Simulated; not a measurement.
# Collinear magnetic orders of AlFe3, part 2 of 2

Does AlFe3 prefer parallel or opposed moments?

Plane-wave spin-polarised DFT; first run at LDA; each input names its own settings.

So far, largest site moment (μB): step 2 (start 1: ferro +++) 2.27; step 3 (start 2: ferri ++−) 1.73; step 4 (start 3: antiferro q=(0,1/2,1/2) +−+−+−) 1.96.

In doubt: warnings of the run leave room for a lower electronic state (steps 5, 6, 7), so energies may not be the lowest and differences between runs may mislead.

## (5) Run 4 (antiferro q=(1/2,1/2,1/2) +−+−+−)

Level of this step: LDA; plane-wave spin-polarised DFT, collinear, default PAW files, self-consistent single point.

The density is converged from the given moments; the state reached depends on that start.

The cell is doubled to 8 atoms to hold this order.

This run holds the same structure in another cell (a 3.639 → 7.279 Å, b 7.279 → 5.147 Å, α 45.0 → 60.0°, β 90.0 → 45.0°, γ 90.0 → 45.0°).

Input file input.yaml:

```yaml
crystal:
  lattice:
    - [7.27858222, 0.0, 0.0]
    - [3.63929111, 3.63929111, 0.0]
    - [3.63929111, 0.0, 3.63929111]
  atoms:
    - { symbol: Al, position: [0.0, 0.0, 0.0] }
    - { symbol: Al, position: [0.5, 0.0, 0.0] }
    - { symbol: Fe, position: [0.5, 0.5, 0.5], spin: 2.8 }
    - { symbol: Fe, position: [0.0, 0.5, 0.5], spin: -2.8 }
    - { symbol: Fe, position: [0.0, 0.0, 0.5], spin: 2.8 }
    - { symbol: Fe, position: [0.5, 0.0, 0.5], spin: -2.8 }
    - { symbol: Fe, position: [0.0, 0.5, 0.0], spin: 2.8 }
    - { symbol: Fe, position: [0.5, 0.5, 0.0], spin: -2.8 }
magnetization:
  spin_polarized: true
kpoints:
  mp_grid: { grid: [6, 12, 12] }
hamiltonian:
  xc: lda
scf:
  occupations: { method: fermi_dirac, width: 0.05 }
checkpoint:
  write: ground.run
  compress: false
  write_wavefunctions: false
  write_every: 100000
```

Started as:

```sh
> dft run input.yaml --threads 2 --pin off --max-ram 5120MiB --backend cpu --events-out ev --progress --plain --runs-dir out
```

Numbers of over 12 decimals in the logs are rounded to 6 here.

The program printed:

```text
[...]
Crystal: 8 atoms, lattice volume = 96.401 Å³
Basis set: ecut = 420 eV, 1893 PW (Γ)
Bands: 72, of which v1, the nominal top of the filled ones, is band 51 counted from 1 (50 counted from 0)
Symmetry: 12 space group operations
[...]
k-points: 98 of 864
[...]
Starting moments: Σ|m| = 16.8 μB on 6 of 8 sites
[...]
Per-site moments (μB) at R_I (Å): [(0.010076, 1.061514), (-0.010076, 1.061514), (1.623476, 1.061514), (-1.623476, 1.061514), (1.623476, 1.061514), (-1.623476, 1.061514), (1.623476, 1.061514), (-1.623476, 1.061514)]
Free energy (F): -27545.498545 eV
[...]
Internal energy: -27545.399078 eV  (E = F + TS)
E sigma→0 (E₀):  -27545.448811 eV
Entropy (-TS):   -0.099467 eV (-12.433 meV/atom)
Fermi energy:    15.397472 eV
[...]
[key lines of the parts left out:]
SCF converged after 11 iterations
Magnetization: 0.0000 μB (51.0000 up, 51.0000 down)
```

Elapsed: 33 s, on 2 threads of Arm Neoverse V2, shared host; peak memory 1 GiB.

The run ends antiferromagnetic, with moments up to 1.62 μB, 126 meV an atom above the first run in free energy.

## (6) Start 5: antiferro q=(0,0,1/2) +−+−+−

The cell is doubled to 8 atoms to hold this order.

This run holds the same structure in another cell (a 7.279 → 3.639 Å, b 5.147 → 3.639 Å, c 5.147 → 7.279 Å, α 60.0 → 90.0°, β 45.0 → 90.0°, γ 45.0 → 90.0°).

input.yaml, the sections that differ from step 5:

```yaml
crystal:
  lattice:
    - [3.63929111, 0.0, 0.0]
    - [0.0, 3.63929111, 0.0]
    - [0.0, 0.0, 7.27858222]
  atoms:
    - { symbol: Al, position: [0.0, 0.0, 0.0] }
    - { symbol: Al, position: [0.0, 0.0, 0.5] }
    - { symbol: Fe, position: [0.0, 0.5, 0.25], spin: 2.8 }
    - { symbol: Fe, position: [0.0, 0.5, 0.75], spin: -2.8 }
    - { symbol: Fe, position: [0.5, 0.0, 0.25], spin: 2.8 }
    - { symbol: Fe, position: [0.5, 0.0, 0.75], spin: -2.8 }
    - { symbol: Fe, position: [0.5, 0.5, 0.0], spin: 2.8 }
    - { symbol: Fe, position: [0.5, 0.5, 0.5], spin: -2.8 }
kpoints:
  mp_grid: { grid: [12, 12, 6] }
# magnetization, hamiltonian, scf, checkpoint: as in step 5
```

The program printed:

```text
[...]
Crystal: 8 atoms, lattice volume = 96.401 Å³
Basis set: ecut = 420 eV, 1841 PW (Γ)
Bands: 72, of which v1, the nominal top of the filled ones, is band 51 counted from 1 (50 counted from 0)
Symmetry: 8 space group operations
[...]
k-points: 112 of 864 (time reversal used)
[...]
Starting moments: Σ|m| = 16.8 μB on 6 of 8 sites
[...]
Per-site moments (μB) at R_I (Å): [(-0.018649, 1.061514), (0.018649, 1.061514), (2.017027, 1.061514), (-2.017027, 1.061514), (2.017027, 1.061514), (-2.017027, 1.061514), (1.892992, 1.061514), (-1.892992, 1.061514)]
Free energy (F): -27545.954824 eV
[...]
Internal energy: -27545.854749 eV  (E = F + TS)
E sigma→0 (E₀):  -27545.904787 eV
Entropy (-TS):   -0.100076 eV (-12.509 meV/atom)
Fermi energy:    15.528048 eV
[...]
[key lines of the parts left out:]
SCF converged after 15 iterations
Magnetization: 0.0000 μB (51.0000 up, 51.0000 down)
```

It took 64 s on 2 threads; peak memory 1.1 GiB.

The run ends antiferromagnetic, with moments up to 2.02 μB, 69.3 meV an atom above the first run in free energy.

## (7) Start 6: antiferro q=(0,0,1/2) +−−++−

This order needs a doubled cell of 8 atoms.

input.yaml, as its differences from that of step 6:

```diff
@@ -10,4 +10,4 @@
     - { symbol: Fe, position: [0.0, 0.5, 0.75], spin: -2.8 }
-    - { symbol: Fe, position: [0.5, 0.0, 0.25], spin: 2.8 }
-    - { symbol: Fe, position: [0.5, 0.0, 0.75], spin: -2.8 }
+    - { symbol: Fe, position: [0.5, 0.0, 0.25], spin: -2.8 }
+    - { symbol: Fe, position: [0.5, 0.0, 0.75], spin: 2.8 }
     - { symbol: Fe, position: [0.5, 0.5, 0.0], spin: 2.8 }
```

The program printed:

```text
[...]
Crystal: 8 atoms, lattice volume = 96.401 Å³
Basis set: ecut = 420 eV, 1841 PW (Γ)
Bands: 72, of which v1, the nominal top of the filled ones, is band 51 counted from 1 (50 counted from 0)
Symmetry: 8 space group operations
[...]
k-points: 112 of 864 (time reversal used)
[...]
Starting moments: Σ|m| = 16.8 μB on 6 of 8 sites
[...]
Per-site moments (μB) at R_I (Å): [(-0.019288, 1.061514), (0.019288, 1.061514), (1.768552, 1.061514), (-1.768552, 1.061514), (-1.768552, 1.061514), (1.768552, 1.061514), (1.790698, 1.061514), (-1.790698, 1.061514)]
Free energy (F): -27545.390928 eV
[...]
Internal energy: -27545.285265 eV  (E = F + TS)
E sigma→0 (E₀):  -27545.338097 eV
Entropy (-TS):   -0.105663 eV (-13.208 meV/atom)
Fermi energy:    15.417054 eV
[...]
[key lines of the parts left out:]
SCF converged after 15 iterations
Magnetization: 0.0000 μB (51.0000 up, 51.0000 down)
```

Run time: 71 s. Hardware: 2 threads; peak memory 1.1 GiB.

The run ends antiferromagnetic, with moments up to 1.79 μB, 140 meV an atom above the first run in free energy.

## (8) Energies of the orders

Lowest of the starts tried; no proof of the ground state. Ranking, by row:

```tsv
typed order	final state	order kept	energy over the lowest (meV an atom)	energy (meV a magnetic atom)	largest moment (μB)	net moment (μB a cell)	atoms
ferro +++	ferromagnetic	yes	0	0	2.271	6.748	4
antiferro q=(0,0,1/2) +-+-+-	antiferromagnetic	yes	69.33	92.44	2.017	0	8
antiferro q=(0,1/2,1/2) +-+-+-	antiferromagnetic	yes	110.3	147.1	1.962	0	8
antiferro q=(1/2,1/2,1/2) +-+-+-	antiferromagnetic	yes	126.4	168.5	1.623	0	8
antiferro q=(0,0,1/2) +--++-	antiferromagnetic	yes	139.8	186.4	1.791	0	8
ferri ++-	ferrimagnetic	yes	145	193.4	1.733	1.782	4
```

## (9) What came out

```
lowest state found                : ferromagnetic (typed ferro +++)
largest site moment in that state : 2.27 μB
net moment a cell in that state   : 6.75 μB
next state                        : antiferromagnetic, 92.4 meV a magnetic atom higher
```

In words: Of the runs that finished, the ferromagnetic state from the start «ferro +++» lies lowest, with moments up to 2.27 μB, 92 meV a magnetic atom below the next, an antiferromagnetic state. The moment on Fe2 and its copies runs from 1.62 to 2.27 μB over the orders, so it hangs on the order, and a model of rigid spins is rough.

Caveats: Only free energies at a smearing of 0.05 eV are compared; with states at the Fermi level the differences shift at zero width. Only 6 distinct end states were reached, which is no proof of the ground state: further patterns and wavevectors are not in the ranking. The cell is a computed entry of a database, at its computed volume; whether it is the phase that this substance takes at low temperature was not checked, so the results belong to this structure alone.

[Logs and program files are shortened in this print: banners, set-up blocks, solver, clock and traceback lines can be left out without a mark of their own.]

[Logs are printed without paths, hosts, clocks, repeated set-up lines and the standing remarks that a program may print on its own settings, such as how far it seeks lower states.]

[Hosts, paths, dates, database ids (printed as entryN), source tags and the programs' standing remarks are cut or masked in the printed files.]

[Where a cell is said to come from a database of computed structures, the database is the Materials Project.]
